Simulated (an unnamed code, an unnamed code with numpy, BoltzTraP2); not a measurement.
# How the level of theory moves the band edges of AlN, part 2 of 2

Aim: how much do the gap and the masses of AlN depend on the level of theory, and what does each level cost?

unnamed code; DFT LDA, scalar-relativistic, plane waves, PAW (the session's first sound run).

So far, gap on the ground-state mesh (eV): step 2 (run at the given cell, LDA) 4.21; step 5 (effective masses, PBE with spin–orbit coupling, PBE spin-orbit) 4.18; step 6 (ground state, BLYP) 4.48; step 7 (curvature at the band edges, BLYP) 4.48; step 8 (ground state, r2SCAN) 4.83.

The database entry behind the starting cell differs from later determinations by our own check (inner coordinate u about 0.002 short), so it need not match the best structure at ambient conditions.

### 9. Curvature at the band edges, r2SCAN

Level of this step: DFT r2SCAN, scalar-relativistic, plane waves, PAW (unnamed code).

The geometry of step 7 again, with the functional and the cutoff changed.

input.yaml reads:

```yaml
crystal:
  lattice:
    - [3.1129999527, 0.0, 0.0]
    - [-1.5564999763, 2.695937041, 0.0]
    - [0.0, 0.0, 4.981]
  atoms:
    - { symbol: Al, position: [0.3333333333, 0.6666666667, -0.0009330494] }
    - { symbol: Al, position: [0.6666666667, 0.3333333333, 0.4990669506] }
    - { symbol: "N", position: [0.3333333333, 0.6666666667, 0.3809330494] }
    - { symbol: "N", position: [0.6666666667, 0.3333333333, 0.8809330494] }
kpoints:
  mp_grid: { grid: [9, 9, 6] }
hamiltonian:
  xc: r2scan
scf:
  occupations: { method: gaussian, width: 0.01 }
  n_extra_bands: 10
output:
  eigenvalues: true
  eigenstates:
    kpoints:
      - [0.0, 0.0, 0.0]
      - [0.003963595, -0.001981797, 0.0]
      - [0.0, 0.003432574, 0.0]
      - [0.0, 0.0, 0.006342006]
      - [0.002802685, 0.001025854, 0.0]
      - [0.002802685, -0.003828538, 0.0]
      - [0.002802685, -0.001401342, 0.004484476]
      - [0.002802685, -0.001401342, -0.004484476]
      [... 204 more points cut here ...]
checkpoint:
  read: start.run
  write: ck
  compress: false
  write_wavefunctions: false
  write_every: 100000
```

The cutoff isn't typed and follows the default for these files.

The run is started by

```sh
$ dft run input.yaml --threads 4 --pin off --max-ram 9216MiB --backend cpu --events-out ev --progress --plain --runs-dir out
```

Numbers of over 12 decimals in the logs are rounded to 6 here.

The log of the run:

```text
[...]
Crystal: 4 atoms, lattice volume = 41.803 Å³
Basis set: ecut = 500 eV, 1087 PW (Γ), exchange–correlation on 96×96×160 points (64 copies of the dense FFT grid, shifted against one another)
Bands: 18, of which v1, the nominal top of the filled ones, is band 8 counted from 1 (7 counted from 0)
Symmetry: 12 space group operations
[...]
k-points: 48 of 486 (time reversal used)
[...]
--- Band table (eV; the first three rows and the last of 48) ---
  k-point 0: bands = [... 4 lower, 5.9894, 6.6553, 6.6553, 6.8903, 11.7203, 14.3522, 18.4530, 18.8841, ... 6 higher]
  k-point 1: bands = [... 4 lower, 6.0316, 6.2927, 6.6083, 6.6083, 12.2146, 14.4119, 18.2690, 18.8448, ... 6 higher]
  k-point 2: bands = [... 4 lower, 6.1487, 6.1487, 6.4816, 6.4816, 13.2000, 14.4427, 17.9829, 18.8882, ... 6 higher]
  k-point 47: bands = [... 4 lower, 2.9767, 2.9767, 6.0754, 6.0754, 15.0227, 15.0227, 15.5026, 15.5026, ... 6 higher]
[key lines of the parts left out:]
SCF converged after 2 iterations
Free energy (F): -1856.969731 eV
Fermi energy:    9.305310 eV
```

The job ended after 5.6 s (4 threads of Arm Neoverse V1, shared host; peak memory 0.41 GiB; 21 s of CPU time).

Numbers from this step:

```yaml
gap: 4.83 eV
least_direct_gap_at_the_extrema: 4.83 eV
```

Principal masses from central differences at 0.008 and 0.03 1/Å; none where several bands meet, where no mass tensor could be fitted or where the gap at the point is too small for a parabola. Band extrema:

```
      band          point      k1      k2      k3  valleys in the zone  degeneracy  E - E_VBM (eV)  direct gap there (eV)  m1 (m_e)  m2 (m_e)  m3 (m_e)  DOS mass of one valley (m_e)  conductivity mass (m_e)  non-parabolicity (1/eV)
conduction              Γ       0       0       0                    1           1            4.83                   4.83     0.296     0.307     0.307                         0.304                    0.304                        -
conduction  (0,-0.5,0.33)       0    -0.5  0.3333                    6           1           5.618                  6.724     0.404     0.445     0.796                         0.523                    0.502                        -
conduction              K  0.3333  0.3333       0                    2           1           5.692                  8.102     0.393     0.646     0.646                         0.547                    0.531                        -
   valence              Γ       0       0       0                    1           1               0                   4.83     0.252      4.44      4.44                           1.7                    0.678                        -
```

The gap goes from 4.21 eV at the first level to 4.83 eV.

### 10. Self-consistent run, PBE

The same cell under PBE, so that only the level of theory changes.

This step: DFT PBE, scalar-relativistic, plane waves, PAW (unnamed code).

input.yaml, the sections that differ from step 9:

```yaml
hamiltonian:
  xc: pbe
scf:
  occupations: { method: gaussian, width: 0.01 }
output:
  forces: true
  stress: true
  eigenvalues: true
  populations: true
# crystal, kpoints: as in step 9
# checkpoint: removed
```

The log of the run:

```text
[...]
Crystal: 4 atoms, lattice volume = 41.803 Å³
Basis set: ecut = 420 eV, 809 PW (Γ), exchange–correlation on 48×48×72 points (8 copies of the dense FFT grid, shifted against one another)
Bands: 12, of which v1, the nominal top of the filled ones, is band 8 counted from 1 (7 counted from 0)
Symmetry: 12 space group operations
[...]
k-points: 48 of 486 (time reversal used)
[...]
k-point 2: bands = [... 4 lower, 6.4329, 6.4329, 6.7574, 6.7574, 12.7863, 13.9219, 17.2990, 18.2992]
  k-point 47: bands = [... 4 lower, 3.2933, 3.2933, 6.3559, 6.3559, 14.5625, 14.5625, 14.9703, 14.9703]
--- Löwdin populations: 4 sites ---
  site symbol       q [e]
     0     Al      1.9020
     1     Al      1.9020
     2      N      6.0341
     3      N      6.0341
  spilling = 0.007994 (of n_electrons = 16.000000)
[key lines of the parts left out:]
SCF converged after 6 iterations
Free energy (F): -1848.499058 eV
Fermi energy:    9.242018 eV
P = ⅓ Tr σ = 3.6810 GPa (36.810 kbar)
```

The job ended after 0.9 s (4 threads; peak memory 0.33 GiB).

Numbers from this step:

* free energy: -1848.4991 eV
* pressure: 3.681 GPa
* energy per atom: -462.1248 eV
* gap on the ground-state mesh: 4.185 eV
* direct gap on the ground-state mesh: 4.185 eV

Against step 6 (now PBE), the gap on the ground-state mesh goes from 4.48 to 4.18 eV and the pressure goes from 6.55 GPa to 3.68 GPa.

### 11. Effective masses, PBE

The geometry of step 9 again, with the functional and the cutoff changed.

input.yaml, the sections that differ from step 10:

```yaml
scf:
  occupations: { method: gaussian, width: 0.01 }
  n_extra_bands: 10
output:
  eigenvalues: true
  eigenstates:
    kpoints:
      - [0.0, 0.0, 0.0]
      - [0.003963595, -0.001981797, 0.0]
      - [0.0, 0.003432574, 0.0]
      - [0.0, 0.0, 0.006342006]
      - [0.002802685, 0.001025854, 0.0]
      - [0.002802685, -0.003828538, 0.0]
      - [0.002802685, -0.001401342, 0.004484476]
      - [0.002802685, -0.001401342, -0.004484476]
      [... 204 more points cut here ...]
checkpoint:
  read: start.run
  write: ck
  compress: false
  write_wavefunctions: false
  write_every: 100000
# crystal, kpoints, hamiltonian: as in step 10
```

The log of the run:

```text
[...]
Crystal: 4 atoms, lattice volume = 41.803 Å³
Basis set: ecut = 420 eV, 809 PW (Γ)
Bands: 18, of which v1, the nominal top of the filled ones, is band 8 counted from 1 (7 counted from 0)
Symmetry: 12 space group operations
[...]
k-points: 48 of 486 (time reversal used)
[...]
--- Band table (eV; the first three rows and the last of 48) ---
  k-point 0: bands = [... 4 lower, 6.2776, 6.9272, 6.9272, 7.1496, 11.3344, 13.7944, 17.7526, 18.2895, ... 6 higher]
  k-point 1: bands = [... 4 lower, 6.3191, 6.5462, 6.8810, 6.8810, 11.8304, 13.8615, 17.5773, 18.2572, ... 6 higher]
  k-point 2: bands = [... 4 lower, 6.4329, 6.4329, 6.7574, 6.7574, 12.7863, 13.9219, 17.2990, 18.2992, ... 6 higher]
  k-point 47: bands = [... 4 lower, 3.2933, 3.2933, 6.3558, 6.3558, 14.5625, 14.5625, 14.9704, 14.9704, ... 6 higher]
[key lines of the parts left out:]
SCF converged after 6 iterations
Free energy (F): -1848.499265 eV
Fermi energy:    9.241993 eV
```

Elapsed: 3.4 s, on 4 threads; peak memory 0.32 GiB; 13 s of CPU time.

Numbers from this step:

```
free energy                     : -1848.4993 eV
gap                             : 4.185 eV
least direct gap at the extrema : 4.185 eV
```

Principal masses from central differences at 0.008 and 0.03 1/Å; none where several bands meet, where no mass tensor could be fitted or where the gap at the point is too small for a parabola. Band extrema:

```
      band          point      k1      k2      k3  valleys in the zone  degeneracy  E - E_VBM (eV)  direct gap there (eV)  m1 (m_e)  m2 (m_e)  m3 (m_e)  DOS mass of one valley (m_e)  conductivity mass (m_e)  non-parabolicity (1/eV)
conduction              Γ       0       0       0                    1           1           4.185                  4.185     0.291     0.303     0.303                         0.299                    0.298                        -
conduction  (0,-0.5,0.34)       0    -0.5  0.3353                    6           1           4.958                  6.036       0.4     0.441     0.816                         0.524                      0.5                        -
conduction              K  0.3333  0.3333       0                    2           1            5.06                   7.44     0.398     0.651     0.651                         0.553                    0.537                        -
   valence              Γ       0       0       0                    1           1               0                  4.185     0.236      3.05      3.05                           1.3                    0.614                        -
```

The gap goes from 4.21 eV at the first level to 4.18 eV.

### 12. Self-consistent run, PBEsol

The same cell under PBEsol, so that only the level of theory changes.

This step: DFT PBEsol, scalar-relativistic, plane waves, PAW (unnamed code).

input.yaml, the sections that differ from step 11:

```yaml
hamiltonian:
  xc: pbesol
scf:
  occupations: { method: gaussian, width: 0.01 }
output:
  forces: true
  stress: true
  eigenvalues: true
  populations: true
# crystal, kpoints: as in step 11
# checkpoint: removed
```

The log of the run:

```text
[...]
Crystal: 4 atoms, lattice volume = 41.803 Å³
Basis set: ecut = 420 eV, 809 PW (Γ), exchange–correlation on 48×48×72 points (8 copies of the dense FFT grid, shifted against one another)
Bands: 12, of which v1, the nominal top of the filled ones, is band 8 counted from 1 (7 counted from 0)
Symmetry: 12 space group operations
[...]
k-points: 48 of 486 (time reversal used)
[...]
k-point 2: bands = [... 4 lower, 6.3294, 6.3294, 6.6567, 6.6567, 12.6085, 13.7288, 17.0895, 18.0778]
  k-point 47: bands = [... 4 lower, 3.1360, 3.1360, 6.2503, 6.2503, 14.3345, 14.3345, 14.7570, 14.7570]
--- Löwdin populations: 4 sites ---
  site symbol       q [e]
     0     Al      1.9246
     1     Al      1.9246
     2      N      6.0104
     3      N      6.0104
  spilling = 0.008132 (of n_electrons = 16.000000)
[key lines of the parts left out:]
SCF converged after 6 iterations
Free energy (F): -1811.916612 eV
Fermi energy:    9.102935 eV
P = ⅓ Tr σ = 0.2070 GPa (2.070 kbar)
```

The job ended after 1 s (4 threads; peak memory 0.33 GiB).

Numbers from this step:

```
free energy                         : -1811.9166 eV
pressure                            : 0.2070 GPa
energy per atom                     : -452.9792 eV
gap on the ground-state mesh        : 4.105 eV
direct gap on the ground-state mesh : 4.105 eV
```

Against step 10 (now PBEsol), the gap on the ground-state mesh goes from 4.18 to 4.10 eV and the pressure goes from 3.68 GPa to 0.207 GPa.

### 13. Curvature at the band edges, PBEsol

Against step 11, at the same geometry, the functional changes.

input.yaml, the sections that differ from step 12:

```yaml
scf:
  occupations: { method: gaussian, width: 0.01 }
  n_extra_bands: 10
output:
  eigenvalues: true
  eigenstates:
    kpoints:
      - [0.0, 0.0, 0.0]
      - [0.003963595, -0.001981797, 0.0]
      - [0.0, 0.003432574, 0.0]
      - [0.0, 0.0, 0.006342006]
      - [0.002802685, 0.001025854, 0.0]
      - [0.002802685, -0.003828538, 0.0]
      - [0.002802685, -0.001401342, 0.004484476]
      - [0.002802685, -0.001401342, -0.004484476]
      [... 204 more points cut here ...]
checkpoint:
  read: start.run
  write: ck
  compress: false
  write_wavefunctions: false
  write_every: 100000
# crystal, kpoints, hamiltonian: as in step 12
```

The log of the run:

```text
[...]
Crystal: 4 atoms, lattice volume = 41.803 Å³
Basis set: ecut = 420 eV, 809 PW (Γ)
Bands: 18, of which v1, the nominal top of the filled ones, is band 8 counted from 1 (7 counted from 0)
Symmetry: 12 space group operations
[...]
k-points: 48 of 486 (time reversal used)
[...]
--- Band table (eV; the first three rows and the last of 48) ---
  k-point 0: bands = [... 4 lower, 6.1728, 6.8280, 6.8280, 7.0507, 11.1552, 13.5974, 17.5452, 18.0709, ... 6 higher]
  k-point 1: bands = [... 4 lower, 6.2146, 6.4394, 6.7815, 6.7815, 11.6542, 13.6651, 17.3698, 18.0389, ... 6 higher]
  k-point 2: bands = [... 4 lower, 6.3294, 6.3294, 6.6567, 6.6567, 12.6085, 13.7288, 17.0895, 18.0779, ... 6 higher]
  k-point 47: bands = [... 4 lower, 3.1360, 3.1360, 6.2503, 6.2503, 14.3345, 14.3345, 14.7570, 14.7570, ... 6 higher]
[key lines of the parts left out:]
SCF converged after 6 iterations
Free energy (F): -1811.916739 eV
Fermi energy:    9.102952 eV
```

Wall time 3.4 s (4 threads); peak memory 0.32 GiB; 13 s of CPU time.

This step gave:

```
free energy                     : -1811.9167 eV
gap                             : 4.105 eV
least direct gap at the extrema : 4.105 eV
```

Principal masses from central differences at 0.008 and 0.03 1/Å; none where several bands meet, where no mass tensor could be fitted or where the gap at the point is too small for a parabola. Band extrema:

```
      band          point      k1      k2      k3  valleys in the zone  degeneracy  E - E_VBM (eV)  direct gap there (eV)  m1 (m_e)  m2 (m_e)  m3 (m_e)  DOS mass of one valley (m_e)  conductivity mass (m_e)  non-parabolicity (1/eV)
conduction              Γ       0       0       0                    1           1           4.105                  4.105     0.288     0.299     0.299                         0.295                    0.295                        -
conduction  (0,-0.5,0.34)       0    -0.5  0.3354                    6           1           4.824                  5.915     0.394     0.436     0.813                         0.519                    0.495                        -
conduction              K  0.3333  0.3333       0                    2           1           4.896                  7.305     0.391     0.635     0.635                          0.54                    0.526                        -
   valence              Γ       0       0       0                    1           1               0                  4.105      0.23      2.74      2.74                           1.2                    0.592                        -
```

The gap goes from 4.21 eV at the first level to 4.10 eV.

### 14. The levels side by side

This step: a comparison of the levels above (unnamed code with numpy post-processing).

Conductivity masses. Electrons: from the curvature at the edge. Holes: thermal values at 300 K, over all valleys and branches. CPU times add up the ground-state, band and mass runs of each level on shared hosts; where the first level's ground state is a relaxation, they do not compare like with like.

```
                        level  gap (eV)  VBM  CBM  electron conductivity mass (mₑ)  hole conductivity mass (mₑ)  CPU (s)
                     LDA, PAW     4.211    Γ    Γ                            0.306                        0.996       51
PBE, spin-orbit coupling, PAW     4.184    Γ    Γ                            0.298                        0.952      195
                    BLYP, PAW     4.481    Γ    Γ                            0.317                         1.04       41
                  r2SCAN, PAW     4.830    Γ    Γ                            0.304                        0.932       68
                     PBE, PAW     4.185    Γ    Γ                            0.298                        0.997       43
                  PBEsol, PAW     4.105    Γ    Γ                            0.295                        0.981       43
```

### 15. Results

```
LDA, PAW                      : gap 4.21 eV, Γ to Γ, electron conductivity mass 0.306 mₑ
PBE, spin-orbit coupling, PAW : gap 4.18 eV, Γ to Γ, electron conductivity mass 0.298 mₑ
BLYP, PAW                     : gap 4.48 eV, Γ to Γ, electron conductivity mass 0.317 mₑ
r2SCAN, PAW                   : gap 4.83 eV, Γ to Γ, electron conductivity mass 0.304 mₑ
PBE, PAW                      : gap 4.18 eV, Γ to Γ, electron conductivity mass 0.298 mₑ
PBEsol, PAW                   : gap 4.10 eV, Γ to Γ, electron conductivity mass 0.295 mₑ
```

In words: The electron mass stays between 0.295 and 0.317 mₑ. At the common cell the levels leave pressures from -4.7 to 6.6 GPa; each relaxed on its own would give another gap. Spin–orbit coupling changes the gap by 0.00 eV. Every level here is semilocal, and such functionals tend to give gaps that are too small, so their spread is no measure of the error. All levels share one cell, so the differences come from the level of theory, with the cutoffs and files that go with it.

[Launcher and loader lines and one remark on files are left out of these logs.]

[Logs are printed without paths, hosts, clocks, repeated set-up lines and the standing remarks that a program may print on its own settings, such as how far it seeks lower states.]

[Hosts, paths, dates, database ids (printed as entryN), source tags and the programs' standing remarks are cut or masked in the printed files.]
